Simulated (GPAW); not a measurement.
# Cost against accuracy in the optics of CaF2 (Fluorite)

How far do the settings move the optical read-outs of CaF2 (Fluorite)?

Program: GPAW 26.7.0. Level of theory: DFT, PBE, plane-wave PAW (GPAW data sets), scalar-relativistic, RPA, optical limit. Results are calculated unless marked as measured.

## Step 1: Set-up

Symmetry: Fm-3m, No. 225, cubic system. Conventional cell: a = 5.462 Å, b = 5.462 Å, c = 5.462 Å, α = 90.00°, β = 90.00°, γ = 90.00°. Ca has 8 F at 2.37 Å nearest. Nearest to F lie 4 Ca at 2.37 Å. Farther neighbours and most contacts between anions are not listed.

Coordinates:

```cif
data_structure
_symmetry_space_group_name_H-M 'P 1'
_symmetry_Int_Tables_number 1
_cell_length_a 3.8622
_cell_length_b 3.8622
_cell_length_c 3.8622
_cell_angle_alpha 60.000
_cell_angle_beta 60.000
_cell_angle_gamma 60.000
_cell_volume 40.74
loop_
_atom_site_label
_atom_site_type_symbol
_atom_site_fract_x
_atom_site_fract_y
_atom_site_fract_z
_atom_site_occupancy
Ca1 Ca 0.00000 0.00000 0.00000 1
F2 F 0.75000 0.75000 0.75000 1
F3 F 0.25000 0.25000 0.25000 1
```

## Step 2: Bands for the response

The response needs many more empty bands than the density does.

This step: DFT, PBE, plane-wave PAW (GPAW data sets), scalar-relativistic, bands at fixed density (GPAW 26.7.0).

Input file nscf.py:

```python
from ase.dft.bandgap import bandgap
from gpaw import GPAW, FermiDirac

calc = GPAW('gs.gpw').fixed_density(kpts={'size': (10, 10, 10), 'gamma': True}, nbands=43, convergence={'bands': 37},
                                    occupations=FermiDirac(0.001), txt='nscf.txt')
print('gap (eV)', bandgap(calc, output=None)[0])
print('direct gap (eV)', bandgap(calc, direct=True, output=None)[0])
print('top band over the Fermi level (eV)', min(calc.get_eigenvalues(kpt=k)[36] for k in range(len(calc.get_ibz_k_points()))) - calc.get_fermi_level())
calc.write('full.gpw', mode='all')
```

Launch:

```console
$ OMP_NUM_THREADS=1 python nscf.py
```

Numbers of over 12 decimals in the logs are rounded to 6 here.

The program printed:

```text
Diagonalizing LCAO Hamiltonian
Converting LCAO to pw mode
convergence criteria:
- Maximum integral of absolute [eigenst]ate change: 4e-08 eV^2 / valence electron
maximum number of iterations: 150

SCF iterations
|iter     |      energy | eigst |  dens |
|iter:   1||             | +3.56 |       |
|iter:   2||             | +2.06 |       |
|iter:   3||             | +1.10 |       |
[...]
|iter:  10||             | -5.79 |       |
|iter:  11||             | -6.77 |       |
|iter:  12||             | -7.50c|       |
SCF steps: 12
  __  _  _
 | _ |_)|_||  |
 |__||  | ||/\| - 26.7.0

Versions:
  Python: 3.12.14
  ASE:    3.29.0
  Numpy:  2.5.5
  Scipy:  1.18.1
  Libxc:  7.0.0

Input parameters:
  mode=PW(ecut=550.0),
  convergence={'bands': 37},
  gpts=array([21, 21, 21]),
  kpts=MonkhorstPack(size=(10, 10, 10), gamma=True),
  maxiter=150,
  nbands=43,
  occupations=Occupations(name='fermi-dirac', width=0.001, fixmagmom=False),
  parallel={},
  xc=XC(name='PBE')

--- standard output ---
gap (eV) 7.277998
direct gap (eV) 7.538480
top band over the Fermi level (eV) 34.360297
```

Wall time 62 s (1 thread of Arm Neoverse V1, shared host); peak memory 0.19 GiB.

Numbers from this step:

| Item | Value |
| --- | --- |
| gap on the k-mesh | 7.278 eV |
| direct gap on the mesh | 7.538 eV |

## Step 3: Dielectric function, RPA

Local fields let the induced charge screen the field inside the cell, which as a rule lowers ε, most along directions where the density is uneven.

This step: DFT, PBE, plane-wave PAW (GPAW data sets), scalar-relativistic, RPA, optical limit (GPAW 26.7.0).

Input file df.py:

```python
from gpaw.response.df import DielectricFunction

df = DielectricFunction('full.gpw', frequencies={'type': 'nonlinear', 'domega0': 0.03, 'omega2': 8},
                        ecut=70,
                        eta=0.12,
                        nbands=37,
                        txt='df.txt')
for direction in ['x']:
    df.get_dielectric_function(xc='RPA', direction=direction, filename=f'df_{direction}.csv')
```

Launch:

```console
$ OMP_NUM_THREADS=1 python df.py
```

The program printed:

```text
Using integrator: PointIntegrator
NonLinearFrequencyDescriptor(from 0.000 to 77.231 eV, 516 points)
Nonperiodic BCs:  [False False False]
Using integrator: PointIntegrator
NonLinearFrequencyDescriptor(from 0.000 to 77.231 eV, 516 points)
Nonperiodic BCs:  [False False False]

Calculating chi0 body with:
    Ground state adapter containing:
    Number of spins: 1
    Number of kpoints: 1000
    Number of irreducible kpoints: 47
    Number of completely occupied states: 12
    Number of partially occupied states: 12

    Linear response parametrization:
    q_c: [0.0, 0.0, 0.0]
[...]
Calculating chi0 optical extensions with:
    Ground state adapter containing:
    Number of spins: 1
    Number of kpoints: 1000
    Number of irreducible kpoints: 47
    Number of completely occupied states: 12
    Number of partially occupied states: 12

    Linear response parametrization:
    Number of frequency points: 516
    Planewave cutoff: 70.0
    Number of bands: 37
    Number of planewaves: 59
    Broadening (eta): 0.12
Integrating chi0 head and wings.

Symmetries of q_c:
    Direct symmetries (Uq -> q): 48
    Indirect symmetries (TUq -> q): 0
In total 48 allowed symmetries.

47 groups of equivalent kpoints. 95.3% reduction.

Integral kind: spectral function wings
```

Run time: 11 s. Hardware: 1 thread; peak memory 0.28 GiB.

Read-outs, printed or worked out from the files:

* electronic dielectric constant ε∞, mean over x, y and z (by symmetry where fewer were run): 2.160
* main peak of Im epsilon, first axis: 10.73 eV

Values under the direct gap are tails of Lorentzian lines. The Im ε, E ∥ x by photon energy; read off at these points:

photon energy (eV), Im ε, E ∥ x and a bar:
```
     0.00       0.00 
     0.50       0.00 
     1.00       0.00 
     1.50       0.00 
     2.00       0.00 
     2.50       0.00 
     3.00       0.01 
     3.50       0.01 
     4.00       0.01 
     4.50       0.01 
     5.00       0.01 
     5.50       0.02 
     6.00       0.02 
     6.50       0.03 
     7.00       0.05 
     7.50       0.13 #
     8.00       0.35 ##
     8.50       0.67 #####
     9.00       0.74 #####
     9.50       1.71 ############
    10.00       3.69 ##########################
    10.50       4.18 ##############################
    10.74       4.22 ##############################
    11.00       3.25 #######################
    11.50       2.48 ##################
    12.00       2.06 ###############
    12.50       1.42 ##########
    13.00       0.72 #####
    13.50       0.34 ##
```

The Im ε, E ∥ x has its highest peak at 10.7 eV. 

## Step 4: Scissors of 2 eV

The gap is opened by hand; the transitions move up and the static response falls.

df.py: that of step 3 with these lines changed.

```diff
@@ -6,2 +6,3 @@
                         nbands=37,
+                        eshift=2,
                         txt='df.txt')
```

Launch:

```console
$ OMP_NUM_THREADS=1 python df.py
```

The program printed:

```text
Using integrator: PointIntegrator
NonLinearFrequencyDescriptor(from 0.000 to 77.231 eV, 516 points)
Nonperiodic BCs:  [False False False]
Using integrator: PointIntegrator
NonLinearFrequencyDescriptor(from 0.000 to 77.231 eV, 516 points)
Nonperiodic BCs:  [False False False]

Calculating chi0 body with:
    Ground state adapter containing:
    Number of spins: 1
    Number of kpoints: 1000
    Number of irreducible kpoints: 47
    Number of completely occupied states: 12
    Number of partially occupied states: 12

    Linear response parametrization:
    q_c: [0.0, 0.0, 0.0]
[...]
Calculating chi0 optical extensions with:
    Ground state adapter containing:
    Number of spins: 1
    Number of kpoints: 1000
    Number of irreducible kpoints: 47
    Number of completely occupied states: 12
    Number of partially occupied states: 12

    Linear response parametrization:
    Number of frequency points: 516
    Planewave cutoff: 70.0
    Number of bands: 37
    Number of planewaves: 59
    Broadening (eta): 0.12
Integrating chi0 head and wings.

Symmetries of q_c:
    Direct symmetries (Uq -> q): 48
    Indirect symmetries (TUq -> q): 0
In total 48 allowed symmetries.

47 groups of equivalent kpoints. 95.3% reduction.

Integral kind: spectral function wings
```

The job ended after 11 s (1 thread; peak memory 0.28 GiB).

Read-outs, printed or worked out from the files:

| Quantity | Value |
| --- | --- |
| electronic dielectric constant ε∞, mean over x, y and z (by symmetry where fewer were run) | 2.019 |
| main peak of Im epsilon, first axis | 12.48 eV |

The runs together. Table of Im ε by photon energy; read off at these points:

```
photon energy (eV)  base run  scissors of 2 eV
              0.00         0                 0
              0.50    8.5e-4            5.2e-4
              1.00   0.00171           0.00104
              1.50   0.00263           0.00159
              2.00   0.00362           0.00216
              2.50   0.00471           0.00278
              3.00   0.00596           0.00345
              3.50   0.00742           0.00419
              4.00   0.00917           0.00504
              4.50    0.0113           0.00600
              5.00    0.0141           0.00714
              5.50    0.0179           0.00850
              6.00    0.0233            0.0102
              6.50    0.0317            0.0123
              7.00    0.0482            0.0150
              7.50     0.127            0.0187
              8.00     0.349            0.0240
              8.50     0.666            0.0324
              9.00     0.742            0.0489
              9.50      1.71             0.127
             10.00      3.69             0.352
             10.50      4.18             0.664
             10.74      4.22             0.578
             11.00      3.25             0.746
             11.50      2.48              1.71
             12.00      2.06              3.69
             12.50      1.42              4.21
             13.00     0.718              3.24
             13.50     0.344              2.50
```

ε∞ goes from 2.16 to 2.02 and the main peak goes from 10.7 to 12.5 eV, at about the same cost with the bands' step included (this step alone took 11 s, against 11 s).

The Im ε (base run) has its highest peak at 10.7 eV. 

## Step 5: Scissors of 3 eV

A scissors shift moves all empty bands up rigidly, as a cheap stand-in for the quasiparticle correction.

df.py: that of step 4 with these lines changed.

```diff
@@ -6,3 +6,3 @@
                         nbands=37,
-                        eshift=2,
+                        eshift=3,
                         txt='df.txt')
```

Launch:

```console
$ OMP_NUM_THREADS=1 python df.py
```

The program printed:

```text
Using integrator: PointIntegrator
NonLinearFrequencyDescriptor(from 0.000 to 77.231 eV, 516 points)
Nonperiodic BCs:  [False False False]
Using integrator: PointIntegrator
NonLinearFrequencyDescriptor(from 0.000 to 77.231 eV, 516 points)
Nonperiodic BCs:  [False False False]

Calculating chi0 body with:
    Ground state adapter containing:
    Number of spins: 1
    Number of kpoints: 1000
    Number of irreducible kpoints: 47
    Number of completely occupied states: 12
    Number of partially occupied states: 12

    Linear response parametrization:
    q_c: [0.0, 0.0, 0.0]
[...]
Calculating chi0 optical extensions with:
    Ground state adapter containing:
    Number of spins: 1
    Number of kpoints: 1000
    Number of irreducible kpoints: 47
    Number of completely occupied states: 12
    Number of partially occupied states: 12

    Linear response parametrization:
    Number of frequency points: 516
    Planewave cutoff: 70.0
    Number of bands: 37
    Number of planewaves: 59
    Broadening (eta): 0.12
Integrating chi0 head and wings.

Symmetries of q_c:
    Direct symmetries (Uq -> q): 48
    Indirect symmetries (TUq -> q): 0
In total 48 allowed symmetries.

47 groups of equivalent kpoints. 95.3% reduction.

Integral kind: spectral function wings
```

It took 11 s on 1 thread; peak memory 0.28 GiB.

This step gave:

* electronic dielectric constant ε∞, mean over x, y and z (by symmetry where fewer were run): 1.963

The Im ε has structure finer than the step of the table below, so its rows give means over 0.5 eV, whole bins alone (the curve runs from 0 to 14.0 eV). Peaks (eV: height): base run 10.74: 4.23; scissors of 3 eV 13.69: 4.19.

The runs together. Im ε against photon energy; means over each step:

```
photon energy (eV)  base run  scissors of 3 eV
               0.5    8.5e-4            4.2e-4
               1.0   0.00172            8.4e-4
               1.5   0.00263           0.00128
               2.0   0.00362           0.00173
               2.5   0.00472           0.00222
               3.0   0.00597           0.00274
               3.5   0.00743           0.00331
               4.0   0.00919           0.00394
               4.5    0.0114           0.00465
               5.0    0.0142           0.00546
               5.5    0.0180           0.00640
               6.0    0.0234           0.00751
               6.5    0.0320           0.00885
               7.0    0.0497            0.0105
               7.5     0.137            0.0126
               8.0     0.372            0.0153
               8.5     0.589            0.0190
               9.0     0.763            0.0244
               9.5      1.80            0.0330
              10.0      3.65            0.0507
              10.5      4.12             0.139
              11.0      3.34             0.372
              11.5      2.47             0.590
              12.0      2.09             0.764
              12.5      1.50              1.81
              13.0     0.743              3.65
              13.5     0.390              4.14
```

ε∞ goes from 2.16 to 1.96, at about the same cost with the bands' step included (this step alone took 11 s, against 11 s).

## Step 6: ALDA kernel

The adiabatic LDA kernel adds short-range exchange and correlation to the response; in crystals it binds no excitons.

This step: DFT, PBE, plane-wave PAW (GPAW data sets), scalar-relativistic, linear-response TDDFT with the ALDA kernel, optical limit (GPAW 26.7.0).

Input file df.py:

```python
from gpaw.response.df import DielectricFunction

df = DielectricFunction('full.gpw', frequencies={'type': 'nonlinear', 'domega0': 0.03, 'omega2': 8},
                        ecut=70,
                        eta=0.12,
                        nbands=37,
                        txt='df.txt')
for direction in ['x']:
    df.get_dielectric_function(xc='ALDA', direction=direction, filename=f'df_{direction}.csv')
```

Launch:

```console
$ OMP_NUM_THREADS=1 python df.py
```

The program printed:

```text
Using integrator: PointIntegrator
NonLinearFrequencyDescriptor(from 0.000 to 77.231 eV, 516 points)
Nonperiodic BCs:  [False False False]
Using integrator: PointIntegrator
NonLinearFrequencyDescriptor(from 0.000 to 77.231 eV, 516 points)
Nonperiodic BCs:  [False False False]

Calculating chi0 body with:
    Ground state adapter containing:
    Number of spins: 1
    Number of kpoints: 1000
    Number of irreducible kpoints: 47
    Number of completely occupied states: 12
    Number of partially occupied states: 12

    Linear response parametrization:
    q_c: [0.0, 0.0, 0.0]
[...]
Calculating chi0 optical extensions with:
    Ground state adapter containing:
    Number of spins: 1
    Number of kpoints: 1000
    Number of irreducible kpoints: 47
    Number of completely occupied states: 12
    Number of partially occupied states: 12

    Linear response parametrization:
    Number of frequency points: 516
    Planewave cutoff: 70.0
    Number of bands: 37
    Number of planewaves: 59
    Broadening (eta): 0.12
Integrating chi0 head and wings.

Symmetries of q_c:
    Direct symmetries (Uq -> q): 48
    Indirect symmetries (TUq -> q): 0
In total 48 allowed symmetries.

47 groups of equivalent kpoints. 95.3% reduction.

Integral kind: spectral function wings
```

Wall time 13 s (1 thread); peak memory 0.55 GiB.

This step gave:

| Quantity | Value |
| --- | --- |
| electronic dielectric constant ε∞, mean over x, y and z (by symmetry where fewer were run) | 2.242 |
| main peak of Im epsilon, first axis | 10.45 eV |

The runs together. Table of Im ε by photon energy; read off at these points:

```
photon energy (eV)  base run  ALDA kernel
              0.00         0            0
              0.50    8.5e-4       9.2e-4
              1.00   0.00171      0.00187
              1.50   0.00263      0.00287
              2.00   0.00362      0.00396
              2.50   0.00471      0.00516
              3.00   0.00596      0.00653
              3.50   0.00742      0.00813
              4.00   0.00917       0.0101
              4.50    0.0113       0.0125
              5.00    0.0141       0.0156
              5.50    0.0179       0.0197
              6.00    0.0233       0.0257
              6.50    0.0317       0.0352
              7.00    0.0482       0.0539
              7.50     0.127        0.143
              8.00     0.349        0.396
              8.50     0.666        0.767
              9.00     0.742        0.876
              9.50      1.71         1.95
             10.00      3.69         4.18
             10.50      4.18         4.67
             10.74      4.22         4.50
             11.00      3.25         3.35
             11.50      2.48         2.58
             12.00      2.06         2.08
             12.50      1.42         1.30
             13.00     0.718        0.675
             13.50     0.344        0.332
```

ε∞ goes from 2.16 to 2.24 and the main peak goes from 10.7 to 10.4 eV, at about the same cost with the bands' step included (this step alone took 13 s, against 11 s).

The Im ε (base run) has its highest peak at 10.7 eV. 

## Step 7: ALDA kernel with scissors of 0.5 eV

df.py: that of step 6 with these lines changed.

```diff
@@ -6,2 +6,3 @@
                         nbands=37,
+                        eshift=0.5,
                         txt='df.txt')
```

Launch:

```console
$ OMP_NUM_THREADS=1 python df.py
```

The program printed:

```text
Using integrator: PointIntegrator
NonLinearFrequencyDescriptor(from 0.000 to 77.231 eV, 516 points)
Nonperiodic BCs:  [False False False]
Using integrator: PointIntegrator
NonLinearFrequencyDescriptor(from 0.000 to 77.231 eV, 516 points)
Nonperiodic BCs:  [False False False]

Calculating chi0 body with:
    Ground state adapter containing:
    Number of spins: 1
    Number of kpoints: 1000
    Number of irreducible kpoints: 47
    Number of completely occupied states: 12
    Number of partially occupied states: 12

    Linear response parametrization:
    q_c: [0.0, 0.0, 0.0]
[...]
Calculating chi0 optical extensions with:
    Ground state adapter containing:
    Number of spins: 1
    Number of kpoints: 1000
    Number of irreducible kpoints: 47
    Number of completely occupied states: 12
    Number of partially occupied states: 12

    Linear response parametrization:
    Number of frequency points: 516
    Planewave cutoff: 70.0
    Number of bands: 37
    Number of planewaves: 59
    Broadening (eta): 0.12
Integrating chi0 head and wings.

Symmetries of q_c:
    Direct symmetries (Uq -> q): 48
    Indirect symmetries (TUq -> q): 0
In total 48 allowed symmetries.

47 groups of equivalent kpoints. 95.3% reduction.

Integral kind: spectral function wings
```

Wall time 13 s (1 thread); peak memory 0.55 GiB.

Numbers from this step:

| Item | Value |
| --- | --- |
| electronic dielectric constant ε∞, mean over x, y and z (by symmetry where fewer were run) | 2.199 |
| main peak of Im epsilon, first axis | 10.95 eV |

The runs together. The Im ε by photon energy; read off at these points:

```
photon energy (eV)  base run  ALDA kernel with scissors of 0.5 eV
              0.00         0                                    0
              0.50    8.5e-4                               8.1e-4
              1.00   0.00171                              0.00164
              1.50   0.00263                              0.00250
              2.00   0.00362                              0.00344
              2.50   0.00471                              0.00446
              3.00   0.00596                              0.00561
              3.50   0.00742                              0.00694
              4.00   0.00917                              0.00850
              4.50    0.0113                               0.0104
              5.00    0.0141                               0.0128
              5.50    0.0179                               0.0158
              6.00    0.0233                               0.0200
              6.50    0.0317                               0.0260
              7.00    0.0482                               0.0354
              7.50     0.127                               0.0541
              8.00     0.349                                0.143
              8.50     0.666                                0.396
              9.00     0.742                                0.767
              9.50      1.71                                0.876
             10.00      3.69                                 1.95
             10.50      4.18                                 4.17
             10.74      4.22                                 4.63
             11.00      3.25                                 4.66
             11.50      2.48                                 3.35
             12.00      2.06                                 2.58
             12.50      1.42                                 2.07
             13.00     0.718                                 1.30
             13.50     0.344                                0.677
```

ε∞ goes from 2.16 to 2.20 and the main peak goes from 10.7 to 10.9 eV, at about the same cost with the bands' step included (this step alone took 13 s, against 11 s). Kernel and scissors change together here, so their effects are mixed.

[end of part 1 of 2]

[Machine, clock and banner lines and Python warnings are left out of the logs.]

[Logs are printed without paths, hosts, clocks, repeated set-up lines and the standing remarks that a program may print on its own settings, such as how far it seeks lower states.]

[Hosts, paths, dates, database ids (printed as entryN), source tags and the programs' standing remarks are cut or masked in the printed files.]
